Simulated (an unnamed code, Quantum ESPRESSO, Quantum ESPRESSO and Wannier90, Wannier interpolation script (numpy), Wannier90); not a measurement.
## AgI: spin Hall conductivity from Wannier functions

How well does AgI turn a charge current into a spin current?

Calculated with Quantum ESPRESSO and Wannier90; PBE, plane waves, spinors with spin–orbit coupling; Wannier interpolation.

The database entry behind the starting cell lists a pressure of 6.4 GPa, so it need not match the best structure at ambient conditions.

### Step 1. The starting structure

The structure is cubic, space group Fm-3m (No. 225). The conventional cell has a = 5.857 Å, b = 5.857 Å, c = 5.857 Å, α = 90.00°, β = 90.00°, γ = 90.00°. Ag has 6 I at 2.93 Å nearest. Nearest to I lie 6 Ag at 2.93 Å. Farther neighbours and most contacts between anions are not listed.

The cell is taken from the Crystallography Open Database. 

### Step 2. The state with spin–orbit coupling

A spin Hall current needs spin–orbit coupling here, so the states are spinors from the start. The run fixes the density and the energy scale for the windows of the Wannier step.

Contents of scf.in:

```
&control
  calculation = 'scf', prefix = 'w', outdir = './tmp', pseudo_dir = './pseudo'
/
&system
  ibrav = 0, nat = 2, ntyp = 2
  ecutwfc = 70
  occupations = 'smearing', smearing = 'fd', degauss = 0.003675
  nbnd = 31
  noncolin = .true., lspinorb = .true.
/
&electrons
  conv_thr = 1e-09, mixing_beta = 0.4, mixing_mode = 'plain', electron_maxstep = 100
/
CELL_PARAMETERS angstrom
 0.00000000 2.92850000 2.92850000
 2.92850000 0.00000000 2.92850000
 2.92850000 2.92850000 0.00000000
ATOMIC_SPECIES
 Ag 1.0 Ag.upf
 I 1.0 I.upf
ATOMIC_POSITIONS crystal
 Ag 0.50000000 0.50000000 0.50000000
 I 0.00000000 0.00000000 0.00000000
K_POINTS automatic
 6 6 6 0 0 0
```

On the command line:

```console
> OMP_NUM_THREADS=1 mpirun -n 2 pw.x -nk 2 -in scf.in > scf.out
```

The program printed:

```text
[excerpt: banner, timings and solver notes left out]
Program PWSCF v.7.5 starts
     bravais-lattice index     =            0
     lattice parameter (alat)  =       7.8263  a.u.
     unit-cell volume          =     338.9708 (a.u.)^3
     number of atoms/cell      =            2
     number of atomic types    =            2
     number of electrons       =        26.00
     number of Kohn-Sham states=           31
     kinetic-energy cutoff     =      70.0000  Ry
     charge density cutoff     =     280.0000  Ry
     scf convergence threshold =      1.0E-09
     mixing beta               =       0.4000
     number of iterations used =            8  plain     mixing
     Exchange-correlation= PBE
                           (   1   4   3   4   0   0   0)
     Non magnetic calculation with spin-orbit
     celldm(1)=   7.826347  celldm(2)=   0.000000  celldm(3)=   0.000000
     celldm(4)=   0.000000  celldm(5)=   0.000000  celldm(6)=   0.000000
     crystal axes: (cart. coord. in units of alat)
               a(1) = (   0.000000   0.707107   0.707107 )
               a(2) = (   0.707107   0.000000   0.707107 )
               a(3) = (   0.707107   0.707107   0.000000 )
     reciprocal axes: (cart. coord. in units 2 pi/alat)
               b(1) = ( -0.707107  0.707107  0.707107 )
               b(2) = (  0.707107 -0.707107  0.707107 )
               b(3) = (  0.707107  0.707107 -0.707107 )
     PseudoPot. # 1 for Ag read from file:
     ./pseudo/Ag.upf
     Pseudo is Norm-conserving + core correction, Zval = 19.0
     Generated using ONCVPSP code by D. R. Hamann
     PseudoPot. # 2 for I  read from file:
     ./pseudo/I.upf
     Pseudo is Norm-conserving + core correction, Zval =  7.0
     Generated using ONCVPSP code by D. R. Hamann
     atomic species   valence    mass     pseudopotential
     Ag               19.00     1.00000     Ag( 1.00)
     I                 7.00     1.00000     I ( 1.00)
     48 Sym. Ops., with inversion, found
   Cartesian axes
     site n.     atom                  positions (alat units)
         1        Ag     tau(   1) = (   0.7071068   0.7071068   0.7071068  )
         2        I      tau(   2) = (   0.0000000   0.0000000   0.0000000  )
     number of k points=    16  Fermi-Dirac smearing, width (Ry)=  0.0037
                       cart. coord. in units 2pi/alat
        k(    1) = (   0.0000000   0.0000000   0.0000000), wk =   0.0046296
        k(    2) = (   0.1178511   0.1178511  -0.1178511), wk =   0.0370370
[... cut ...]
     6.4986   6.4986   6.5954   6.5954   7.2328   7.2328   7.2959   7.2959
     9.0418   9.0418  12.6786  12.6786  16.1680  16.1680  17.3236
          k =-0.7071 0.0000 0.0000 (  3338 PWs)   bands (ev):
   -80.9966 -80.9966 -48.0454 -48.0454 -42.9603 -42.9603 -42.9598 -42.9598
    -2.8425  -2.8425   5.0258   5.0258   5.8758   5.8758   6.4381   6.4381
     6.4593   6.4593   6.7272   6.7272   6.8652   6.8652   7.1396   7.1396
     7.3265   7.3265  10.4026  10.4026  15.3678  15.3678  19.9293
          k =-0.2357-0.4714 0.7071 (  3360 PWs)   bands (ev):
   -80.9968 -80.9968 -48.0453 -48.0453 -42.9601 -42.9601 -42.9597 -42.9597
    -2.9386  -2.9386   4.5923   4.5923   5.3316   5.3316   5.6517   5.6517
     6.4661   6.4661   6.6334   6.6334   7.2670   7.2670   7.5758   7.5758
     9.0265   9.0265  13.0691  13.0691  15.6503  15.6503  16.2356
          k =-0.1179-0.3536 0.5893 (  3346 PWs)   bands (ev):
   -80.9967 -80.9967 -48.0453 -48.0453 -42.9602 -42.9602 -42.9598 -42.9598
    -2.8044  -2.8044   4.6496   4.6496   5.2400   5.2400   5.3824   5.3824
     6.4873   6.4873   6.6379   6.6379   7.0431   7.0431   7.8192   7.8192
     8.4977   8.4977  13.5110  13.5110  15.1358  15.1358  17.3023
          k =-0.7071 0.2357 0.0000 (  3350 PWs)   bands (ev):
   -80.9967 -80.9967 -48.0454 -48.0454 -42.9602 -42.9602 -42.9599 -42.9599
    -2.7915  -2.7915   5.0740   5.0740   5.3596   5.3596   5.6697   5.6697
     6.4873   6.4873   6.8515   6.8515   7.0169   7.0169   7.1720   7.1720
     7.6283   7.6283  12.3110  12.3110  16.1054  16.1054  17.3473
     the Fermi energy is    10.3888 ev
!    total energy              =    -335.91065680 Ry
     estimated scf accuracy    <          5.1E-10 Ry
     smearing contrib. (-TS)   =      -0.00015814 Ry
     internal energy E=F+TS    =    -335.91049866 Ry
     The total energy is F=E-TS. E is the sum of the following terms:
     one-electron contribution =    -192.00483021 Ry
     hartree contribution      =     106.54794305 Ry
     xc contribution           =     -54.42562854 Ry
     ewald contribution        =    -196.02798297 Ry
     convergence has been achieved in   9 iterations
     XML data file, charge density, pseudopotentials, collected wavefunctions
     Called by init_run:
     Called by electrons:
     Called by c_bands:
     Called by *egterg:
     Called by h_psi:
                                        0.00s GPU  (     355 calls)
     General routines
     Parallel routines
=------------------------------------------------------------------------------=
   JOB DONE.
=------------------------------------------------------------------------------=
=------------------------------------------------------------------------------=
   JOB DONE.
=------------------------------------------------------------------------------=
```

Run time: 32 s. Hardware: 2 MPI ranks of Arm Neoverse V2, shared host; 64 s of CPU time.

Read from the output:

```
Fermi energy : 10.39 eV
```

The run, held to time reversal, converged; its Fermi energy lies at 10.39 eV on this program's zero.

### Step 3. Reference path

A path that lies mostly off the mesh serves as the test of the interpolation.

Contents of bands.in:

```
&control
  calculation = 'bands', prefix = 'w', outdir = './tmp', pseudo_dir = './pseudo', verbosity = 'low'
/
&system
  ibrav = 0, nat = 2, ntyp = 2
  ecutwfc = 70
  occupations = 'smearing', smearing = 'fd', degauss = 0.003675
  nbnd = 31
  noncolin = .true., lspinorb = .true.
/
&electrons
  conv_thr = 1e-09, mixing_beta = 0.4, mixing_mode = 'plain', electron_maxstep = 100, diago_full_acc = .true.
/
CELL_PARAMETERS angstrom
 0.00000000 2.92850000 2.92850000
 2.92850000 0.00000000 2.92850000
 2.92850000 2.92850000 0.00000000
ATOMIC_SPECIES
 Ag 1.0 Ag.upf
 I 1.0 I.upf
ATOMIC_POSITIONS crystal
 Ag 0.50000000 0.50000000 0.50000000
 I 0.00000000 0.00000000 0.00000000
K_POINTS crystal_b
6
 0.00000000 0.00000000 0.00000000 10
 0.50000000 0.00000000 0.50000000 10
 0.62500000 0.25000000 0.62500000 10
 0.37500000 0.37500000 0.75000000 10
 0.00000000 0.00000000 0.00000000 10
 0.50000000 0.50000000 0.50000000 10
```

On the command line:

```console
> OMP_NUM_THREADS=1 mpirun -n 2 pw.x -nk 2 -in bands.in > bands.out
```

The program printed:

```text
[excerpt: banner, timings and solver notes left out]
[banner, memory and clock lines left out]
     bravais-lattice index     =            0
     lattice parameter (alat)  =       7.8263  a.u.
     unit-cell volume          =     338.9708 (a.u.)^3
     number of atoms/cell      =            2
     number of atomic types    =            2
     number of electrons       =        26.00
     number of Kohn-Sham states=           31
     kinetic-energy cutoff     =      70.0000  Ry
     charge density cutoff     =     280.0000  Ry
     Exchange-correlation= PBE
[...]
6.5160   6.5160   6.5901   6.5901   7.0738   7.0738   9.8140   9.8140
    10.3125  10.3125  13.1147  13.1147  15.0998  15.0998  15.2752
          k = 0.3536 0.3536 0.3536 (  3354 PWs)   bands (ev):
   -80.9963 -80.9963 -48.0448 -48.0448 -42.9598 -42.9598 -42.9590 -42.9590
    -2.8925  -2.8925   3.8999   3.8999   5.0743   5.0743   5.1443   5.1443
     6.5219   6.5219   6.5970   6.5970   7.0784   7.0784   9.8540   9.8540
    10.3514  10.3514  13.0767  13.0767  15.0324  15.0324  15.2050
     XML data file, pseudopotentials, collected wavefunctions
                                        0.00s GPU  (    1125 calls)
                                        0.00s GPU  (    1125 calls)
```

Wall time 60 s (2 MPI ranks); 2 min of CPU time.

### Step 4. Non-self-consistent run

This interface needs every point of a uniform mesh, without symmetry, and many empty states for the outer window.

Contents of nscf.in:

```
&control
  calculation = 'nscf', prefix = 'w', outdir = './tmp', pseudo_dir = './pseudo', verbosity = 'low'
/
&system
  ibrav = 0, nat = 2, ntyp = 2
  ecutwfc = 70
  occupations = 'smearing', smearing = 'fd', degauss = 0.003675
  nbnd = 40
  noncolin = .true., lspinorb = .true.
  nosym = .true., noinv = .true.
/
&electrons
  conv_thr = 1e-09, mixing_beta = 0.4, mixing_mode = 'plain', electron_maxstep = 100, diago_full_acc = .true.
/
CELL_PARAMETERS angstrom
 0.00000000 2.92850000 2.92850000
 2.92850000 0.00000000 2.92850000
 2.92850000 2.92850000 0.00000000
ATOMIC_SPECIES
 Ag 1.0 Ag.upf
 I 1.0 I.upf
ATOMIC_POSITIONS crystal
 Ag 0.50000000 0.50000000 0.50000000
 I 0.00000000 0.00000000 0.00000000
K_POINTS crystal
64
 0.0000000000 0.0000000000 0.0000000000 0.01562500
 0.0000000000 0.0000000000 0.2500000000 0.01562500
 0.0000000000 0.0000000000 0.5000000000 0.01562500
 ... (the rest of the uniform mesh)
```

On the command line:

```console
> OMP_NUM_THREADS=1 mpirun -n 2 pw.x -nk 2 -in nscf.in > nscf.out
```

The program printed:

```text
[excerpt: banner, timings and solver notes left out]
[banner, memory and clock lines left out]
     bravais-lattice index     =            0
     lattice parameter (alat)  =       7.8263  a.u.
     unit-cell volume          =     338.9708 (a.u.)^3
     number of atoms/cell      =            2
     number of atomic types    =            2
     number of electrons       =        26.00
     number of Kohn-Sham states=           40
     kinetic-energy cutoff     =      70.0000  Ry
     charge density cutoff     =     280.0000  Ry
[...]
-80.9965 -80.9965 -48.0447 -48.0447 -42.9594 -42.9594 -42.9589 -42.9589
    -3.3612  -3.3612   5.2533   5.2533   5.5142   5.5142   5.5186   5.5186
     6.4336   6.4336   6.4708   6.4708   7.0859   7.0859   9.0521   9.0521
     9.5910   9.5910  13.3598  13.3598  16.2076  16.2076  16.5673  16.5673
    16.7134  16.7134  19.2000  19.2000  19.6664  19.6664  19.6667  19.6667
     the Fermi energy is    10.3886 ev
     (compare with:    10.3888 eV, computed in scf)
     XML data file, pseudopotentials, collected wavefunctions
                                        0.00s GPU  (    1078 calls)
                                        0.00s GPU  (    1078 calls)
```

Run time: 95 s. Hardware: 2 MPI ranks.

### Step 5. Overlaps, projections and spin matrices

Overlaps between neighbouring points give spreads and the position operator; the spin matrices serve the spin current.

Contents of pw2wan.in:

```
&inputpp
  outdir = './tmp', prefix = 'w', seedname = 'w'
  write_mmn = .true., write_amn = .true., write_spn = .true., spn_formatted = .true.
/
```

On the command line:

```console
> OMP_NUM_THREADS=1 mpirun -n 2 pw2wannier90.x -in pw2wan.in > pw2wannier90.out
```

The program printed:

```text
[excerpt: banner, timings and solver notes left out]
[banner, memory and clock lines left out]
     Reading nscf_save data
     ./tmp/w.save/
     IMPORTANT: XC functional enforced from input :
     Exchange-correlation= PBE
                           (   1   4   3   4   0   0   0)
     Any further DFT definition will be discarded
     Please, verify this is what you really want
     Reading collected, re-writing distributed wavefunctions
      Spin CASE ( non-collinear )
  Wannier mode is: standalone
  -----------------
  *** Reading nnkp
  -----------------
[...]
0.707107    0.707107    0.707107  2  1  1    1.000000
[... cut ...]
  *** Compute  A projections
  Number of local k points =       64
  AMN calculated
  ---------------
  *** Compute  M
  ---------------
  Number of local k points =       64
  MMN calculated
  ------------------
  *** Compute  Spin
  ------------------
  Number of local k points =       64
  SPIN calculated
  *** Orbital terms are not computed
  *** SHC terms are not computed
  ----------------
  *** Write bands
  ----------------
  *** Plot info is not printed
  *** Parity info is not printed
  ------------
  *** Stop pp
  ------------
     Internal routines:
     Internal routines:
```

Wall time 30 s (2 MPI ranks).

### Step 6. Wannier90

Wannier90 first disentangles the subspace, then fixes the gauge.

Contents of w.win:

```
num_wann = 20
num_bands = 32
exclude_bands = 1-8
dis_win_max = 19.62
dis_froz_max = 10.3
dis_num_iter = 200
dis_conv_tol = 1e-7
dis_mix_ratio = 0.8
num_iter = 200
conv_tol = 1e-6
conv_window = 4
num_print_cycles = 50
guiding_centres = true
spinors = true
spn_formatted = true
write_u_matrices = true
begin projections
f=0.500000,0.500000,0.500000:s;d
f=0.000000,0.000000,0.000000:s;p
end projections
begin unit_cell_cart
ang
 0.00000000 2.92850000 2.92850000
 2.92850000 0.00000000 2.92850000
 2.92850000 2.92850000 0.00000000
end unit_cell_cart
begin atoms_frac
Ag 0.50000000 0.50000000 0.50000000
I 0.00000000 0.00000000 0.00000000
end atoms_frac
mp_grid = 4 4 4
begin kpoints
 0.0000000000 0.0000000000 0.0000000000
 0.0000000000 0.0000000000 0.2500000000
 0.0000000000 0.0000000000 0.5000000000
 ... (the rest of the uniform mesh)
end kpoints
```

On the command line:

```console
> OMP_NUM_THREADS=1 mpirun -n 2 wannier90.x w > wannier90.out
```

The program printed:

```text
[excerpt: banners, tables of k-points and intermediate centres left out]
                                    SYSTEM
                                    ------
                              Lattice Vectors (Ang)
                    a_1     0.000000   2.928500   2.928500
                    a_2     2.928500   0.000000   2.928500
                    a_3     2.928500   2.928500   0.000000
                   Unit Cell Volume:      50.23029  (Ang^3)
                        Reciprocal-Space Vectors (Ang^-1)
                    b_1    -1.072765   1.072765   1.072765
                    b_2     1.072765  -1.072765   1.072765
                    b_3     1.072765   1.072765  -1.072765
 *----------------------------------------------------------------------------*
 |   Site       Fractional Coordinate          Cartesian Coordinate (Ang)     |
 +----------------------------------------------------------------------------+
 | ag   1   0.50000   0.50000   0.50000   |    2.92850   2.92850   2.92850    |
 | i    1   0.00000   0.00000   0.00000   |    0.00000   0.00000   0.00000    |
 *----------------------------------------------------------------------------*
                                ------------
                                K-POINT GRID
                                ------------
             Grid size =  4 x  4 x  4      Total points =   64
 *---------------------------------- MAIN ------------------------------------*
 |  Number of Wannier Functions               :                20             |
 |  Number of Objective Wannier Functions     :                20             |
 |  Number of input Bloch states              :                32             |
[... cut ...]
             <<< Disentanglement convergence criteria satisfied >>>
        Final Omega_I    23.58122469 (Ang^2)
 +----------------------------------------------------------------------------+
 Writing checkpoint file w.chk... done
 *------------------------------- WANNIERISE ---------------------------------*
[... further iterations ...]
 +--------------------------------------------------------------------+<-- CONV
 Initial State
      0     0.301E+02     0.0000000000       30.0622110588       0.14  <-- CONV
      1    -0.484E+00     0.5711364978       29.5779245073       0.16  <-- CONV
             <<<     Delta < 1.000E-06  over  4 iterations     >>>
             <<< Wannierisation convergence criteria satisfied >>>
 Final State
  WF centre and spread    1  (  2.928500,  2.928500,  2.928500 )     3.08012152
  WF centre and spread    2  (  2.928500,  2.928500,  2.928500 )     3.08012152
  WF centre and spread    3  (  2.928500,  2.928500,  2.928500 )     0.75815281
  WF centre and spread    4  (  2.928500,  2.928500,  2.928500 )     0.75815281
  WF centre and spread    5  (  2.928500,  2.928500,  2.928500 )     0.73711783
  WF centre and spread    6  (  2.928500,  2.928500,  2.928500 )     0.73711783
  WF centre and spread    7  (  2.928500,  2.928500,  2.928500 )     0.73711783
  WF centre and spread    8  (  2.928500,  2.928500,  2.928500 )     0.73711783
  WF centre and spread    9  (  2.928500,  2.928500,  2.928500 )     0.75815262
  WF centre and spread   10  (  2.928500,  2.928500,  2.928500 )     0.75815262
  WF centre and spread   11  (  2.928500,  2.928500,  2.928500 )     0.73711762
  WF centre and spread   12  (  2.928500,  2.928500,  2.928500 )     0.73711762
  WF centre and spread   13  ( -0.000000, -0.000000, -0.000000 )     1.22061079
  WF centre and spread   14  ( -0.000000, -0.000000, -0.000000 )     1.22061079
  WF centre and spread   15  ( -0.000000, -0.000000,  0.000000 )     2.21504237
  WF centre and spread   16  (  0.000000, -0.000000,  0.000000 )     2.21504237
  WF centre and spread   17  (  0.000000, -0.000000, -0.000000 )     2.21508455
  WF centre and spread   18  (  0.000000, -0.000000, -0.000000 )     2.21508455
  WF centre and spread   19  ( -0.000000,  0.000000, -0.000000 )     2.21508455
  WF centre and spread   20  (  0.000000,  0.000000, -0.000000 )     2.21508455
  Sum of centres and spreads ( 35.142000, 35.142000, 35.142000 )    29.34720496
         Spreads (Ang^2)       Omega I      =    23.581224694
        ================       Omega D      =     0.000277563
                               Omega OD     =     5.765702706
    Final Spread (Ang^2)       Omega Total  =    29.347204963
 Writing checkpoint file w.chk... done
 *---------------------------------------------------------------------------*
 |                               PLOTTING                                    |
 *---------------------------------------------------------------------------*
 *===========================================================================*
 *===========================================================================*
 All done: wannier90 exiting
```

This step gave:

* gauge-invariant spread: 23.58 Å²
* diagonal spread: 2.78e-4 Å²
* off-diagonal spread: 5.766 Å²
* total spread: 29.35 Å²

[end of part 1 of 2]

[Logs and program files are shortened in this print: banners, set-up blocks, solver, clock and traceback lines can be left out without a mark of their own.]

[Logs are printed without paths, hosts, clocks, repeated set-up lines and the standing remarks that a program may print on its own settings, such as how far it seeks lower states.]

[Hosts, paths, dates, database ids (printed as entryN), source tags and the programs' standing remarks are cut or masked in the printed files.]

[Where a cell is said to come from a database of computed structures, the database is the Materials Project.]

[Lattice constants of own cells that a recipe calls measured were typed without a cited source.]
